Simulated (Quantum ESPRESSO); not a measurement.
# Carriers in Li2O, part 2 of 4

Wanted: the gap, valleys, effective masses and constant-relaxation-time transport of Li2O.

Quantum ESPRESSO 7.5; DFT PBE, scalar-relativistic, plane waves, PseudoDojo norm-conserving pseudopotentials, table sr-pbe-0.4.1-standard.

So far, gap on the ground-state mesh (eV): step 2 (a first look on a coarse mesh) 5.02.

### Step 3. Ground state

The self-consistent density of the unstrained cell, on which its band runs build.

scf.in reads:

```
&control
   calculation = 'scf'
   prefix = 'x'
   outdir = './tmp'
   pseudo_dir = './pseudo'
   tprnfor = .true.
   tstress = .true.
/
&system
   ibrav = 0
   nat = 3
   ntyp = 2
   ecutwfc = 84.0
   occupations = 'fixed'
   nbnd = 8
/
&electrons
   conv_thr = 1.0d-12
   mixing_beta = 0.7
   electron_maxstep = 100
/
ATOMIC_SPECIES
 Li      6.9400  Li.upf
 O      15.9990  O.upf
CELL_PARAMETERS angstrom
     0.000000000    2.305000000    2.305000000
     2.305000000    0.000000000    2.305000000
     2.305000000    2.305000000    0.000000000
ATOMIC_POSITIONS crystal
 Li     0.250000000   0.250000000   0.250000000
 Li     0.750000000   0.750000000   0.750000000
 O      0.000000000   0.000000000   0.000000000
K_POINTS automatic
 8 8 8 0 0 0
```

Launch:

```sh
OMP_NUM_THREADS=1 mpirun -n 4 pw.x -nk 4 -in scf.in > scf.out
```

Output:

```text
[banner, memory and clock lines left out]
Program PWSCF v.7.5

     Message from routine setup:
     using ibrav=0 with symmetry is DISCOURAGED, use correct ibrav instead

     G-vector sticks info

     bravais-lattice index     =            0
     lattice parameter (alat)  =       6.1601  a.u.
     unit-cell volume          =     165.2873 (a.u.)^3
     number of atoms/cell      =            3
     number of atomic types    =            2
     number of electrons       =        12.00
     number of Kohn-Sham states=            8
     kinetic-energy cutoff     =      84.0000  Ry
     charge density cutoff     =     336.0000  Ry
     scf convergence threshold =      1.0E-12
     mixing beta               =       0.7000
     number of iterations used =            8  plain     mixing
     Exchange-correlation= PBE
                           (   1   4   3   4   0   0   0)

     celldm(1)=   6.160058  celldm(2)=   0.000000  celldm(3)=   0.000000
     celldm(4)=   0.000000  celldm(5)=   0.000000  celldm(6)=   0.000000

     crystal axes: (cart. coord. in units of alat)
               a(1) = (   0.000000   0.707107   0.707107 )
               a(2) = (   0.707107   0.000000   0.707107 )
               a(3) = (   0.707107   0.707107   0.000000 )

     reciprocal axes: (cart. coord. in units 2 pi/alat)
               b(1) = ( -0.707107  0.707107  0.707107 )
               b(2) = (  0.707107 -0.707107  0.707107 )
               b(3) = (  0.707107  0.707107 -0.707107 )

     PseudoPot. # 1 for Li read from file:
     ./pseudo/Li.upf
     Pseudo is Norm-conserving, Zval =  3.0
     Using radial grid of 1944 points,  4 beta functions with:
                l(1) =   0
                l(2) =   0
                l(3) =   1
                l(4) =   1

     PseudoPot. # 2 for O  read from file:
     ./pseudo/O.upf
     Pseudo is Norm-conserving + core correction, Zval =  6.0
     Using radial grid of  936 points,  5 beta functions with:
                l(1) =   0
                l(2) =   0
                l(3) =   1
                l(4) =   1
                l(5) =   2

     atomic species   valence    mass     pseudopotential
     Li                3.00     6.94000     Li( 1.00)
     O                 6.00    15.99900     O ( 1.00)

     48 Sym. Ops., with inversion, found

   Cartesian axes

     site n.     atom                  positions (alat units)
         1        Li     tau(   1) = (   0.3535534   0.3535534   0.3535534  )
         2        Li     tau(   2) = (   1.0606602   1.0606602   1.0606602  )
         3        O      tau(   3) = (   0.0000000   0.0000000   0.0000000  )

     number of k points=    29
                       cart. coord. in units 2pi/alat
        k(    1) = (   0.0000000   0.0000000   0.0000000), wk =   0.0039062
        k(    2) = (   0.0883883   0.0883883  -0.0883883), wk =   0.0312500
        k(    3) = (   0.1767767   0.1767767  -0.1767767), wk =   0.0312500
        k(    4) = (   0.2651650   0.2651650  -0.2651650), wk =   0.0312500
        k(    5) = (  -0.3535534  -0.3535534   0.3535534), wk =   0.0156250
        k(    6) = (   0.1767767   0.0000000   0.0000000), wk =   0.0234375
        k(    7) = (   0.2651650   0.0883883  -0.0883883), wk =   0.0937500
        k(    8) = (   0.3535534   0.1767767  -0.1767767), wk =   0.0937500
        k(    9) = (  -0.2651650  -0.4419417   0.4419417), wk =   0.0937500
        k(   10) = (  -0.1767767  -0.3535534   0.3535534), wk =   0.0937500
        k(   11) = (  -0.0883883  -0.2651650   0.2651650), wk =   0.0937500
        k(   12) = (   0.0000000  -0.1767767   0.1767767), wk =   0.0468750
        k(   13) = (   0.3535534   0.0000000   0.0000000), wk =   0.0234375
        k(   14) = (   0.4419417   0.0883883  -0.0883883), wk =   0.0937500
        k(   15) = (  -0.1767767  -0.5303301   0.5303301), wk =   0.0937500
        k(   16) = (  -0.0883883  -0.4419417   0.4419417), wk =   0.0937500
[...]
k(   22) = (   0.3535534   0.1767767   0.0000000), wk =   0.0937500
        k(   23) = (  -0.2651650  -0.4419417   0.6187184), wk =   0.1875000
        k(   24) = (  -0.1767767  -0.3535534   0.5303301), wk =   0.0937500
        k(   25) = (  -0.1767767  -0.5303301   0.7071068), wk =   0.0937500
        k(   26) = (  -0.0883883  -0.4419417   0.6187184), wk =   0.1875000
        k(   27) = (   0.0000000  -0.3535534   0.5303301), wk =   0.0937500
        k(   28) = (  -0.7071068   0.1767767  -0.0000000), wk =   0.0468750
        k(   29) = (  -0.7071068   0.3535534   0.0000000), wk =   0.0234375

     Dense  grid:    17153 G-vectors     FFT dimensions: (  36,  36,  36)

     Initial potential from superposition of free atoms

     starting charge      11.9909, renormalised to      12.0000
     Starting wfcs are    8 randomized atomic wfcs

     per-process dynamical memory:    16.4 Mb

     Self-consistent Calculation

     iteration #  1     ecut=    84.00 Ry     beta= 0.70
     Davidson diagonalization with overlap
     ethr =  1.00E-02,  avg # of iterations =  4.3

     total energy              =     -61.93013225 Ry
     estimated scf accuracy    <       0.45897342 Ry

     iteration #  2     ecut=    84.00 Ry     beta= 0.70
     Davidson diagonalization with overlap
     ethr =  3.82E-03,  avg # of iterations =  2.1

     total energy              =     -62.03041947 Ry
     estimated scf accuracy    <       0.59770437 Ry

     iteration #  3     ecut=    84.00 Ry     beta= 0.70
     Davidson diagonalization with overlap
     ethr =  3.82E-03,  avg # of iterations =  2.0

     total energy              =     -62.13852304 Ry
     estimated scf accuracy    <       0.00261751 Ry

     iteration #  4     ecut=    84.00 Ry     beta= 0.70
     Davidson diagonalization with overlap
     ethr =  2.18E-05,  avg # of iterations =  3.9

     total energy              =     -62.13878909 Ry
     estimated scf accuracy    <       0.00153642 Ry

     iteration #  5     ecut=    84.00 Ry     beta= 0.70
     Davidson diagonalization with overlap
     ethr =  1.28E-05,  avg # of iterations =  2.3

     total energy              =     -62.13902070 Ry
     estimated scf accuracy    <       0.00001046 Ry

     iteration #  6     ecut=    84.00 Ry     beta= 0.70
     Davidson diagonalization with overlap
     ethr =  8.72E-08,  avg # of iterations =  3.3

     total energy              =     -62.13902494 Ry
     estimated scf accuracy    <       0.00000587 Ry

     iteration #  7     ecut=    84.00 Ry     beta= 0.70
     Davidson diagonalization with overlap
     ethr =  4.89E-08,  avg # of iterations =  1.7

     total energy              =     -62.13902544 Ry
     estimated scf accuracy    <       0.00000028 Ry

     iteration #  8     ecut=    84.00 Ry     beta= 0.70
     Davidson diagonalization with overlap
     ethr =  2.31E-09,  avg # of iterations =  2.0

     total energy              =     -62.13902554 Ry
     estimated scf accuracy    <       0.00000003 Ry

     iteration #  9     ecut=    84.00 Ry     beta= 0.70
     Davidson diagonalization with overlap
     ethr =  2.45E-10,  avg # of iterations =  1.0

     total energy              =     -62.13902553 Ry
     estimated scf accuracy    <       0.00000001 Ry

     iteration # 10     ecut=    84.00 Ry     beta= 0.70
     Davidson diagonalization with overlap
     ethr =  9.34E-11,  avg # of iterations =  2.0

     total energy              =     -62.13902553 Ry
     estimated scf accuracy    <          1.0E-11 Ry

     iteration # 11     ecut=    84.00 Ry     beta= 0.70
     Davidson diagonalization with overlap
     ethr =  1.00E-13,  avg # of iterations =  3.1

     total energy              =     -62.13902553 Ry
     estimated scf accuracy    <          2.2E-11 Ry

     iteration # 12     ecut=    84.00 Ry     beta= 0.70
     Davidson diagonalization with overlap
     ethr =  1.00E-13,  avg # of iterations =  2.0

     total energy              =     -62.13902553 Ry
     estimated scf accuracy    <          2.3E-12 Ry

     iteration # 13     ecut=    84.00 Ry     beta= 0.70
     Davidson diagonalization with overlap
     ethr =  1.00E-13,  avg # of iterations =  1.0

     End of self-consistent calculation

          k = 0.0000 0.0000 0.0000 (  2109 PWs)   bands (ev):

   -40.0914 -39.7555 -12.5582   2.8421   2.8421   2.8421   8.1682  14.8412

          k = 0.0884 0.0884-0.0884 (  2124 PWs)   bands (ev):

   -40.0766 -39.7665 -12.5286   2.3322   2.7700   2.7700   8.5838  14.8598

          k = 0.1768 0.1768-0.1768 (  2142 PWs)   bands (ev):

   -40.0354 -39.7984 -12.4534   1.2909   2.6061   2.6061   9.5807  14.6306

          k = 0.2652 0.2652-0.2652 (  2147 PWs)   bands (ev):

   -39.9762 -39.8482 -12.3722   0.4072   2.4550   2.4550  10.8933  13.8009

          k =-0.3536-0.3536 0.3536 (  2138 PWs)   bands (ev):

   -39.9108 -39.9097 -12.3367   0.0713   2.3957   2.3957  12.0947  12.7309

          k = 0.1768 0.0000 0.0000 (  2137 PWs)   bands (ev):

   -40.0723 -39.7695 -12.5193   2.4449   2.6134   2.6134   8.6431  14.9901

          k = 0.2652 0.0884-0.0884 (  2143 PWs)   bands (ev):

   -40.0416 -39.7925 -12.4605   1.6421   2.3940   2.5450   9.2402  14.8896

          k = 0.3536 0.1768-0.1768 (  2150 PWs)   bands (ev):

   -39.9911 -39.8336 -12.3815   0.7284   2.2448   2.3910  10.2039  14.1709

          k =-0.2652-0.4419 0.4419 (  2150 PWs)   bands (ev):

   -39.9308 -39.8882 -12.3297   0.2170   2.2110   2.2413  11.2696  13.2012

          k =-0.1768-0.3536 0.3536 (  2139 PWs)   bands (ev):

   -39.9496 -39.8708 -12.3410   0.3142   2.1164   2.3809  11.2110  13.1634

          k =-0.0884-0.2652 0.2652 (  2147 PWs)   bands (ev):

   -40.0082 -39.8197 -12.4071   0.9663   2.1750   2.5925  10.0929  14.0420

          k = 0.0000-0.1768 0.1768 (  2131 PWs)   bands (ev):

   -40.0536 -39.7838 -12.4842   1.8239   2.4218   2.7586   9.1248  14.6944

          k = 0.3536 0.0000 0.0000 (  2141 PWs)   bands (ev):

   -40.0258 -39.8031 -12.4253   1.7800   2.1018   2.1018   8.9922  15.4685

          k = 0.4419 0.0884-0.0884 (  2143 PWs)   bands (ev):

   -39.9918 -39.8293 -12.3650   1.1606   1.9028   2.0035   9.1295  15.1650

          k =-0.1768-0.5303 0.5303 (  2152 PWs)   bands (ev):

   -39.9467 -39.8686 -12.3136   0.6200   1.8045   1.8952   9.8109  14.3127

          k =-0.0884-0.4419 0.4419 (  2151 PWs)   bands (ev):

   -39.9164 -39.8984 -12.3049   0.4754   1.6267   2.0801  10.6674  13.3412

          k = 0.0000-0.3536 0.3536 (  2135 PWs)   bands (ev):

[...]
k = 0.5303-0.0000 0.0000 (  2136 PWs)   bands (ev):

[...]
k =-0.0884-0.6187 0.6187 (  2152 PWs)   bands (ev):

[...]
k = 0.0000-0.5303 0.5303 (  2149 PWs)   bands (ev):

[...]
k =-0.7071 0.0000 0.0000 (  2164 PWs)   bands (ev):

[...]
k = 0.3536 0.1768 0.0000 (  2151 PWs)   bands (ev):

   -40.0083 -39.8181 -12.4005   1.1882   1.9868   2.4171   9.6547  14.4075

          k =-0.2652-0.4419 0.6187 (  2149 PWs)   bands (ev):

   -39.9607 -39.8580 -12.3362   0.6286   1.8124   2.1991  10.3603  13.6364

          k =-0.1768-0.3536 0.5303 (  2162 PWs)   bands (ev):

   -39.9080 -39.9075 -12.3083   0.3837   1.8375   2.0339  10.8362  13.1699

          k =-0.1768-0.5303 0.7071 (  2142 PWs)   bands (ev):

   -39.9627 -39.8523 -12.3189   0.9817   1.5854   1.8167   9.1630  14.7282

          k =-0.0884-0.4419 0.6187 (  2164 PWs)   bands (ev):

   -39.9269 -39.8849 -12.2897   0.7836   1.4809   1.6557   9.8207  13.8376

          k = 0.0000-0.3536 0.5303 (  2160 PWs)   bands (ev):

   -39.9230 -39.8903 -12.2971   0.6706   1.4584   1.8907  10.4281  13.2615

          k =-0.7071 0.1768-0.0000 (  2154 PWs)   bands (ev):

   -39.9438 -39.8664 -12.2858   1.2244   1.2774   1.4277   8.7619  15.0085

          k =-0.7071 0.3536 0.0000 (  2180 PWs)   bands (ev):

   -39.9052 -39.9052 -12.2794   1.0185   1.3542   1.3542  10.0503  13.3416

     highest occupied, lowest unoccupied level (ev):     2.8421    7.8608

!    total energy              =     -62.13902553 Ry
     estimated scf accuracy    <          7.4E-14 Ry

     The total energy is the sum of the following terms:
     one-electron contribution =     -24.48198214 Ry
     hartree contribution      =      14.99761236 Ry
     xc contribution           =     -15.35545268 Ry
     ewald contribution        =     -37.29920307 Ry

     convergence has been achieved in  13 iterations

     Forces acting on atoms (cartesian axes, Ry/au):

     atom    1 type  1   force =     0.00000000    0.00000000   -0.00000000
     atom    2 type  1   force =     0.00000000   -0.00000000   -0.00000000
     atom    3 type  2   force =     0.00000000    0.00000000    0.00000000

     Total force =     0.000000     Total SCF correction =     0.000000

     Computing stress (Cartesian axis) and pressure

          total   stress  (Ry/bohr**3)                   (kbar)     P=        6.24
   0.00004244   0.00000000   0.00000000            6.24        0.00        0.00
   0.00000000   0.00004244   0.00000000            0.00        6.24        0.00
   0.00000000   0.00000000   0.00004244            0.00        0.00        6.24

     XML data file, charge density, pseudopotentials, collected wavefunctions
```

The job ended after 2.6 s (4 MPI ranks of Intel Xeon 6975P-C (Granite Rapids), shared host; peak memory 0.08 GiB; 9.6 s of CPU time).

This step gave:

* pressure: 0.624 GPa
* gap on the ground-state mesh: 5.019 eV

At this level the gap is 5.02 eV on the k-mesh of the self-consistent run, which can miss the band edges.

[end of part 2 of 4]

[Launcher and loader lines and one remark on files are left out of these logs.]

[Logs are printed without paths, hosts, clocks, repeated set-up lines and the standing remarks that a program may print on its own settings, such as how far it seeks lower states.]

[Hosts, paths, dates, database ids (printed as entryN), source tags and the programs' standing remarks are cut or masked in the printed files.]
